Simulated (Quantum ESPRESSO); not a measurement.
# Bands by layer and vacuum level of the (001) face of hcp Ru (4-atom slab)

How far below the vacuum do the levels of the (001) face of hcp Ru (4-atom slab) lie, and where along the normal do they sit?

From the literature, measured:
- Core-level shift, Ru 3d5/2 SCLS, clean surface, second layer S2 against bulk, fit strategy (i): 125 meV (high-resolution synchrotron XPS; clean single crystal in UHV, below 130 K). “Surface Core Level Shifts of Clean and Oxygen Covered Ru(0001)”, 2001, arxiv:cond-mat/0102350.
- Core-level shift, Ru 3d5/2 first-layer atom S1 relative to bulk, clean surface: -371 meV (high-resolution XPS; clean single-crystal surface). “O- and H- induced surface core level shifts on Ru(0001): Prevalence of the additivity rule”, 2008, arxiv:0810.2977.
- Core-level shift, Ru 3d5/2 first-layer atoms (RuS1) relative to bulk: -390 meV (high-resolution XPS; clean Ru(0001) single crystal; 300 K). “Photoemission Investigation of Oxygen Intercalated Epitaxial Graphene on Ru(0001)”, 2018, arxiv:1802.00075.

Method: DFT, PBEsol, plane waves, ultrasoft GBRV pseudopotentials, scalar-relativistic, in Quantum ESPRESSO 7.5.

Report form: the programs' logs are mostly left out.

## (1) Starting point

The cell holds 4 atoms: 4 Ru. Its edges and angles: a = 2.706 Å, b = 2.706 Å, c = 20.421 Å, α = 90.0°, β = 90.0°, γ = 60.0°. It derives from Ru. How the cell was made: stoichiometric; both faces alike; layers: 4. Regions: L1, 1 atom (1 Ru); L2, 1 atom (1 Ru); L3, 1 atom (1 Ru); rest, 1 atom (1 Ru). Vacuum lies along c.

## (2) Relaxing the atoms

Levels and vacuum steps follow bond lengths, so the atoms are relaxed first. 2 atoms are held to stand for the bulk.

Input file relax.in:

```
&control
  calculation = 'relax'
  prefix = 'pes'
  outdir = './tmp'
  pseudo_dir = './pp'
  tprnfor = .true.
  nstep = 45
  forc_conv_thr = 0.00117
/
&system
  ibrav = 0
  nat = 4
  ntyp = 1
  ecutwfc = 40.0
  ecutrho = 200.0
  occupations = 'smearing'
  nbnd = 40
  smearing = 'fd'
  degauss = 0.00367
/
&electrons
  conv_thr = 2.4e-08
  mixing_beta = 0.3
  electron_maxstep = 120
  mixing_mode = 'local-TF'
/
&ions
/
ATOMIC_SPECIES
Ru 101.0700 ru_pbesol_v1.2.uspp.F.UPF
CELL_PARAMETERS angstrom
 2.706000000 0.000000000 0.000000000
 1.353000000 2.343464743 0.000000000
 0.000000000 0.000000000 20.421338000
ATOMIC_POSITIONS crystal
Ru 0.000000000 0.000000000 0.657221285
Ru 0.666666667 0.666666667 0.552407095 0 0 0
Ru 0.000000000 0.000000000 0.447592905 0 0 0
Ru 0.666666667 0.666666667 0.342778715
K_POINTS automatic
12 12 1 0 0 0
```

Run with:

```bash
$ OMP_NUM_THREADS=1 mpirun -n 4 pw.x -nk 4 -in relax.in > relax.out
```

The job ended after 91 s (4 MPI ranks of Intel Xeon Platinum 8488C (Sapphire Rapids), shared host; 6.1 min of CPU time).

The steps of the relaxation:

| step | energy less that of the first step (eV) | largest force (eV/Å) |
| --- | --- | --- |
| 1 | 0.0000 | 0.9652 |
| 2 | -0.0349 | 0.7910 |
| 3 | -0.0651 | 0.5842 |
| 4 | -0.0923 | 0.2399 |
| 5 | -0.0973 | 0.1648 |
| 6 | -0.0974 | 0.1484 |

The atoms that moved most (Å):

| atom | dx | dy | dz | length |
| --- | --- | --- | --- | --- |
| Ru1 | 0.000 | 0.000 | -0.095 | 0.095 |
| Ru4 | 0.000 | 0.000 | 0.095 | 0.095 |

Final coordinates:

```xyz
4
Lattice="2.7060 0.0000 0.0000 1.3530 2.3435 0.0000 0.0000 0.0000 20.4213" Properties=species:S:1:pos:R:3
Ru    0.0000    0.0000   13.3260
Ru    2.7060    1.5623   11.2809
Ru    0.0000    0.0000    9.1404
Ru    2.7060    1.5623    7.0954
```

This step gave:

```
free energy  : -10569.0378 eV
Fermi energy : 7.004 eV
```

The relaxation ends 24 meV an atom lower, with a reported largest force of 0.15 eV/Å.

## (3) Self-consistent run

The self-consistent run comes first.

Input file scf.in:

```
&control
  calculation = 'scf'
  prefix = 'pes'
  outdir = './tmp'
  pseudo_dir = './pp'
  tprnfor = .true.
/
&system
  ibrav = 0
  nat = 4
  ntyp = 1
  ecutwfc = 40.0
  ecutrho = 200.0
  occupations = 'smearing'
  nbnd = 40
  smearing = 'fd'
  degauss = 0.00367
/
&electrons
  conv_thr = 2.4e-08
  mixing_beta = 0.3
  electron_maxstep = 120
  mixing_mode = 'local-TF'
/
ATOMIC_SPECIES
Ru 101.0700 ru_pbesol_v1.2.uspp.F.UPF
CELL_PARAMETERS angstrom
 2.706000040 0.000000000 0.000000000
 1.353000020 2.343463690 0.000000000
 0.000000000 0.000000000 20.421338060
ATOMIC_POSITIONS crystal
Ru 0.000000000 0.000000000 0.652552010
Ru 0.666666670 0.666666670 0.552407090
Ru 0.000000000 0.000000000 0.447592910
Ru 0.666666670 0.666666670 0.347447990
K_POINTS automatic
18 18 1 0 0 0
```

Run with:

```bash
$ OMP_NUM_THREADS=1 mpirun -n 4 pw.x -nk 4 -in scf.in > scf.out
```

It took 32 s on 4 MPI ranks; 2.1 min of CPU time.

This step gave:

```
free energy  : -10569.0352 eV
Fermi energy : 7.002 eV
```

## (4) Planar potential and vacuum level

pp.x writes the bare plus Hartree potential and average.x takes its planar mean, whose flat part in the vacuum is the vacuum level.

Input file pp.in:

```
&inputpp
  prefix = 'pes'
  outdir = './tmp'
  filplot = 'v.dat'
  plot_num = 11
/
```

Input file average.in:

```
1
v.dat
1.0
400
3
3.779
```

Run with:

```bash
$ OMP_NUM_THREADS=1 pp.x -in pp.in > pp.out
$ OMP_NUM_THREADS=1 average.x < average.in > average.out
```

Wall time 3 s (1 MPI rank).

Numbers from this step:

| Property | Result |
| --- | --- |
| work function, upper face | 5.146 eV |
| work function, lower face | 5.146 eV |

The planar mean, electrostatic potential oscillates, so the rows of the table below give means over windows of 1 Å about each position, cut where the curve ends. Its maxima inside the range that stand out by 2 % of the span (Å: eV): 8.1: -2.69, 10.2: -1.89, 12.3: -2.69. Its minima: 7.1: -48.6, 9.1: -48.9, 11.3: -48.9, 13.3: -48.6.

From the Fermi level. Table of planar mean, electrostatic potential by z; means over each step:

| z (Å) | planar mean, electrostatic potential (eV) |
| --- | --- |
| 0 | 5.15 |
| 1 | 5.15 |
| 2 | 5.15 |
| 3 | 5.14 |
| 4 | 5.11 |
| 5 | 4.74 |
| 6 | -0.181 |
| 7 | -34.8 |
| 8 | -7.34 |
| 9 | -34.6 |
| 10 | -7.57 |
| 11 | -30.7 |
| 12 | -12.2 |
| 13 | -28.8 |
| 14 | -12.4 |
| 15 | 3.96 |
| 16 | 5.05 |
| 17 | 5.14 |
| 18 | 5.15 |
| 19 | 5.15 |
| 20 | 5.15 |

## (5) Bands by layer

The bands are solved at chosen points on the fixed potential, and their plane-wave coefficients give each state's share by layer.

Input file bands.in:

```
&control
  calculation = 'bands'
  prefix = 'pes'
  outdir = './tmp'
  pseudo_dir = './pp'
  verbosity = 'high'
/
&system
  ibrav = 0
  nat = 4
  ntyp = 1
  ecutwfc = 40.0
  ecutrho = 200.0
  occupations = 'smearing'
  nbnd = 40
  smearing = 'fd'
  degauss = 0.00367
/
&electrons
  conv_thr = 2.4e-08
  mixing_beta = 0.3
  electron_maxstep = 120
  mixing_mode = 'local-TF'
  diago_full_acc = .true.
/
ATOMIC_SPECIES
Ru 101.0700 ru_pbesol_v1.2.uspp.F.UPF
CELL_PARAMETERS angstrom
 2.706000040 0.000000000 0.000000000
 1.353000020 2.343463690 0.000000000
 0.000000000 0.000000000 20.421338060
ATOMIC_POSITIONS crystal
Ru 0.000000000 0.000000000 0.652552010
Ru 0.666666670 0.666666670 0.552407090
Ru 0.000000000 0.000000000 0.447592910
Ru 0.666666670 0.666666670 0.347447990
K_POINTS crystal
48
 -0.33333333 0.33333333 0.00000000 1
 -0.36666667 0.31666667 0.00000000 1
 -0.40000000 0.30000000 0.00000000 1
 -0.43333333 0.28333333 0.00000000 1
 -0.46666667 0.26666667 0.00000000 1
 0.50000000 0.25000000 0.00000000 1
 ! [... 40 more points ...]
 -0.36666667 0.26666667 0.00000000 1
 -0.35000000 0.30000000 0.00000000 1
```

Run with:

```bash
$ OMP_NUM_THREADS=1 mpirun -n 4 pw.x -nk 4 -in bands.in > bands.out
```

Run time: 19 s. Hardware: 4 MPI ranks; 74 s of CPU time.

A(k,E), total over k along the path and E. Zero: Fermi level.

Ten even steps from '_' (0.06 eV⁻¹) to '@' (7.37 eV⁻¹), each cell a mean:
```
++==--::--==--..::----++##++----==--::--**##++==++**++++==++
**++::....::==--::::..::::::::::::....==**==....::::--++++**
..::----::::::--::::--======--::..::==**==::::--::::........
____..::--------::::==++================------::::--::..____
::::::::::--========--......--------==--::..______::::::::::
......____..::====--================--::::__..::....--::....
::::::......::::====--::..::::==++==----..------------++::::
::--==++++====++++**++======++####****==++==--::::..::::--::
##********==--==++**##@@@@@@%%****++==++--........::::==++##
==--::::==++----++##%%%%%%%%%%##++==++==----::::::::::..--==
--====----==++**==--**%%%%%%##==----::....::::::::::----==--
..::--------------++--......--====::::......____....--==::..
==--::--====----==::__________..------::::::::::::::..::--==
++++++--::::--++::______________..--------..........--==++++
**====++++++==::::______________..::--::--============--++**
::::----========::::__________..::::::::::::::::::::..----::
::::::----::::..----::......::::--------::..........----::::
____________....__::----------::....::--====----==++--..____
______________....__..::--::::____....__..::====--..________
________________....____....____..__________________________
__________________....______....____________________________
____________________..........______________________________
```
Columns: k along the path (Å⁻¹) from 0 to 3.66; rows upwards: E (eV) from -7.7 to 1.29.

A(k,E), top over k along the path and E. Zero: Fermi level.

Ten even steps from '_' (0.02 eV⁻¹) to '@' (2.68 eV⁻¹), each cell a mean:
```
----::::::--::..::::--==**++--::----::::++++----======------
++==::....::--::::::..::::::..::......==++--....::..::==++++
....----::::::--::::--======--....::==++--..::--::::........
______..::------::::==++==++==----====--------::::--::..____
....::::::----======--......----------::::..______::::......
__________..::==++======----======--::::::__........--::....
..............::====--......::==++------..::--::--::::==::..
::--++++====--====**++======++********--====::::::..::::==::
@@%%####**------====##@@@@@@##++========--........::::==**@@
==--::::==++----==++++******++++==--==--::::::::::::..::--==
::--------==++++--::--------==::::::..__..........::::----::
__..::::::::--::::--..______..::::::......________..::--..__
::::..::------::::..__________..::::::::..::::::::......::::
--==--::....::--..______________..::----::..........::------
==------------..::______________..::::::--====--======----==
..::::::::--::--::::__________..::::::::::--------::....::..
................::--::......::--::::::::............::::....
__________________..----------::____....::::::::::--::______
____________________..::::::..____________..::::..__________
____________________________________________________________
____________________________________________________________
______________________..__..________________________________
```
Columns: k along the path (Å⁻¹) from 0 to 3.66; rows upwards: E (eV) from -7.7 to 1.29.

A(k,E), middle over k along the path and E. Zero: Fermi level.

Values in eV⁻¹, 12 rows by 16 columns, each cell a mean:
```
1.74 0.79 0.91 1.04 0.72 0.79 1.27 0.93 0.85 0.68 1.20 1.88 1.20 1.49 1.63 1.87
0.45 0.77 0.67 0.75 0.66 0.86 0.90 0.96 0.65 0.82 1.46 0.75 0.66 0.59 0.37 0.39
0.57 0.49 0.67 1.06 0.85 0.75 0.68 0.69 0.75 1.04 0.97 0.38 0.25 0.40 0.50 0.57
0.82 0.68 0.37 0.83 1.16 0.86 0.71 0.78 1.02 1.21 0.59 0.87 0.96 0.96 0.93 0.82
0.42 0.87 1.30 1.19 1.85 1.75 1.64 1.65 2.00 1.59 1.39 0.76 0.44 0.49 0.63 0.44
0.98 0.79 0.81 0.94 1.28 2.69 3.59 3.29 1.78 1.21 0.98 0.84 0.86 0.84 0.75 0.97
0.94 1.04 1.10 0.97 1.36 1.24 0.56 0.83 1.57 1.12 0.65 0.49 0.46 0.63 0.97 0.97
2.08 1.65 1.41 1.51 0.89 0.17 0.12 0.14 0.34 0.86 0.81 0.71 0.61 0.74 1.12 2.00
1.13 1.42 1.76 1.43 0.81 0.28 0.11 0.17 0.48 0.94 0.73 0.43 0.47 0.44 1.18 1.13
0.45 0.49 0.36 0.62 0.65 0.77 0.50 0.63 0.80 0.85 1.51 1.66 1.41 1.77 1.06 0.48
0.06 0.07 0.07 0.10 0.54 0.44 0.70 0.55 0.54 0.38 0.21 0.50 0.80 0.36 0.10 0.06
0.03 0.03 0.03 0.04 0.11 0.60 0.59 0.65 0.32 0.05 0.05 0.07 0.08 0.06 0.04 0.03
```
Columns: k along the path (Å⁻¹) from 0 to 3.66; rows upwards: E (eV) from -7.7 to 1.29.

Peaks of A(k,E) at the labelled points: for each region the eleven nearest the zero at most, each over 6 % of that point's highest, and the highest may be left out; weight and spread sum the levels within three half widths or 0.3 eV, so near peaks share levels. Peaks of the spectral function, the first 40 of 73 rows:

| point | weight on | E (eV) | A (1/eV) | weight near the peak | rms spread of levels (eV) |
| --- | --- | --- | --- | --- | --- |
| K | total | -5.5 | 2.427 | 1 | 0 |
| K | total | -4.68 | 5.911 | 3 | 0.067 |
| K | total | -4.04 | 6.748 | 3 | 0.021 |
| K | total | -2.78 | 5.004 | 3 | 0.212 |
| K | total | -2.18 | 7.629 | 4 | 0.073 |
| K | total | -1.2 | 2.521 | 1 | 0 |
| K | total | -0.52 | 2.45 | 1 | 0 |
| K | total | 0.72 | 5.78 | 3 | 0.076 |
| K | total | 1.16 | 5.049 | 3 | 0.152 |
| K | top | -5.5 | 0.562 | 0.227 | 0 |
| K | top | -4.66 | 1.534 | 0.813 | 0.071 |
| K | top | -4.04 | 1.489 | 0.636 | 0.018 |
| K | top | -2.78 | 1.488 | 0.998 | 0.224 |
| K | top | -2.18 | 3.626 | 1.931 | 0.071 |
| K | top | -1.2 | 0.444 | 0.138 | 0 |
| K | top | -0.52 | 0.72 | 0.295 | 0 |
| K | top | 0.72 | 2.001 | 1.041 | 0.072 |
| K | top | 1.16 | 1.071 | 0.652 | 0.16 |
| K | middle | -5.5 | 1.303 | 0.546 | 0 |
| K | middle | -4.7 | 2.882 | 1.374 | 0.057 |
| K | middle | -4.02 | 3.784 | 1.727 | 0.022 |
| K | middle | -2.78 | 2.028 | 1.003 | 0.139 |
| K | middle | -1.18 | 1.633 | 0.725 | 0 |
| K | middle | -0.52 | 1.01 | 0.409 | 0 |
| K | middle | 0.84 | 1.915 | 2.166 | 0.207 |
| K | middle | 1.18 | 2.925 | 1.695 | 0.142 |
| Γ | total | -6.46 | 2.594 | 2 | 0.186 |
| Γ | total | -6.1 | 2.867 | 3 | 0.284 |
| Γ | total | -5.8 | 2.675 | 2 | 0.162 |
| Γ | total | -2.88 | 7.88 | 6 | 0.201 |
| Γ | total | -2.22 | 9.269 | 7 | 0.231 |
| Γ | total | -1.8 | 3.668 | 5 | 0.177 |
| Γ | total | -0.92 | 4.675 | 2 | 0 |
| Γ | total | 0.12 | 6.682 | 3 | 0.011 |
| Γ | total | 1.12 | 6.525 | 4 | 0.088 |
| Γ | top | -6.44 | 0.57 | 0.61 | 0.169 |
| Γ | top | -6.1 | 1.136 | 1.004 | 0.249 |
| Γ | top | -5.8 | 1.038 | 0.826 | 0.162 |
| Γ | top | -2.82 | 1.406 | 1.135 | 0.203 |
| Γ | top | -2.22 | 3.479 | 2.544 | 0.223 |

States with weight above 0.08 nearest the zero at K of the zone, within the window kept, -7.7 to 1.3 eV (levels that the program groups as degenerate share a row):

| E (eV) | weight, total | weight, top | weight, middle |
| --- | --- | --- | --- |
| -4.00 | 1.00 | 0.13 | 0.73 |
| -2.78 | 2.00 | 0.55 | 0.90 |
| -2.33 | 1.00 | 0.45 | 0.11 |
| -2.19 | 2.00 | 1.00 | 0.01 |
| -2.13 | 1.00 | 0.49 | 0.03 |
| -1.19 | 1.00 | 0.14 | 0.72 |
| -0.52 | 1.00 | 0.29 | 0.41 |
| 0.69 | 2.00 | 0.76 | 0.47 |
| 0.86 | 1.00 | 0.28 | 0.45 |
| 1.18 | 2.00 | 0.38 | 1.25 |

States with weight above 0.08 nearest the zero at Γ of the zone, within the window kept, -7.7 to 1.3 eV (levels that the program groups as degenerate share a row):

| E (eV) | weight, total | weight, top | weight, middle |
| --- | --- | --- | --- |
| -2.54 | 1.00 | 0.18 | 0.64 |
| -2.46 | 1.00 | 0.41 | 0.17 |
| -2.25 | 2.00 | 0.94 | 0.13 |
| -2.15 | 2.00 | 0.61 | 0.78 |
| -1.77 | 1.00 | 0.40 | 0.20 |
| -0.91 | 2.00 | 0.60 | 0.80 |
| 0.11 | 2.00 | 0.70 | 0.60 |
| 0.13 | 1.00 | 0.46 | 0.09 |
| 1.05 | 2.00 | 0.72 | 0.57 |
| 1.23 | 2.00 | 0.53 | 0.94 |

States with weight above 0.08 nearest the zero at M of the zone, within the window kept, -7.7 to 1.3 eV (levels that the program groups as degenerate share a row):

| E (eV) | weight, total | weight, top | weight, middle |
| --- | --- | --- | --- |
| -4.67 | 1.00 | 0.24 | 0.51 |
| -3.83 | 1.00 | 0.33 | 0.35 |
| -2.92 | 1.00 | 0.21 | 0.57 |
| -2.58 | 1.00 | 0.37 | 0.26 |
| -1.74 | 1.00 | 0.37 | 0.25 |
| -1.37 | 1.00 | 0.24 | 0.52 |
| -1.08 | 1.00 | 0.35 | 0.30 |
| 0.15 | 1.00 | 0.36 | 0.28 |
| 0.17 | 1.00 | 0.37 | 0.26 |
| 1.08 | 1.00 | 0.35 | 0.30 |

## (6) Outcome

```json
{
  "work function": "5.15 eV"
}
```

The Fermi level of the (001) face of hcp Ru (4-atom slab) lies 5.15 eV below the vacuum. No difference from the measured values is worked out, since they weren't matched one to one with these outputs. Small or evenly spaced maxima in the DOS and spectra can be ripples of the k-mesh or the slab's few quantum-well levels. The slab's own atoms span 6.2 Å, so bulk bands appear as a few quantum-well levels, and states of the two faces can mix.

[Logs are printed without paths, hosts, clocks, repeated set-up lines and the standing remarks that a program may print on its own settings, such as how far it seeks lower states.]

[Hosts, paths, dates, database ids (printed as entryN), source tags and the programs' standing remarks are cut or masked in the printed files.]

[Maps of the electrostatic potential energy from the unnamed code leave out the sawtooth potential of an applied field or a dipole correction, so their vacuum need not be flat; work functions include it.]
